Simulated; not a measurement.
An input for the program (CdGa2Se4 (I-4)):

```yaml
crystal:
  lattice:
    - [-2.8187075537, 2.8187075537, 5.3455179037]
    - [2.8187075537, -2.8187075537, 5.3455179037]
    - [2.8187075537, 2.8187075537, -5.3455179037]
  atoms:
    - { symbol: Cd, position: [0.0, 0.0, 0.0] }
    - { symbol: Ga, position: [0.75, 0.25, 0.5] }
    - { symbol: Ga, position: [0.5, 0.5, 0.0] }
    - { symbol: Se, position: [0.3930064528, 0.419650385, 0.5315653333] }
    - { symbol: Se, position: [0.580349615, 0.1119149483, -0.0266439322] }
    - { symbol: Se, position: [0.8880850517, 0.8614411195, 0.4684346667] }
    - { symbol: Se, position: [0.1385588805, 0.6069935472, 1.0266439322] }
kpoints:
  mp_grid: { grid: [4, 4, 4] }
hamiltonian:
  xc: lda
  pseudopotentials: { kind: paw, paw: { folder: soft_1 }, xc_functional: pbe }
scf:
  occupations: { method: fixed }
gw:
  n_empty_bands: 432
  ecut_chi: 108
  qp_bands: [v2, c2]
  qp_kpoints: band_edges
  screening: { model: contour_deformation }
```

```sh
dft run input.yaml --threads 2 --pin off --max-ram 92160MiB --backend cuda --events-out ev --progress --plain --runs-dir out --devices 1 --max-vram 13GiB
```

**Question.** Estimate wall time and host memory on 1 × NVIDIA H100 80GB HBM3 (shared by 6 runs) with 2 threads of AMD EPYC 7R13 (Zen 3), shared host.

It took 88 s; on shared hardware allow 44 s to 2.9 min. Peak host memory was 2.1 GiB. The sizes that set the cost: 3337 plane waves a state, 14 irreducible k points, 487 bands summed, 437 plane waves in the screening and 9 SCF cycles.

The screening grows as filled bands × empty bands × pairs of k points, times the square of the screening basis for the matrix.

[Paths, hosts, dates, memory and timing lines, banners, echoed tables and standing remarks are left out of the program output.]

[Logs are printed without paths, hosts, clocks, repeated set-up lines and the standing remarks that a program may print on its own settings, such as how far it seeks lower states.]

[Runs of the session that timed out or met a known fault of the program may be left out.]

[Cells called generated may have been cut or substituted from an entry of the Crystallography Open Database or the Materials Project.]

[Hosts, paths, dates, database ids (printed as entryN), source tags and the programs' standing remarks are cut or masked in the printed files.]
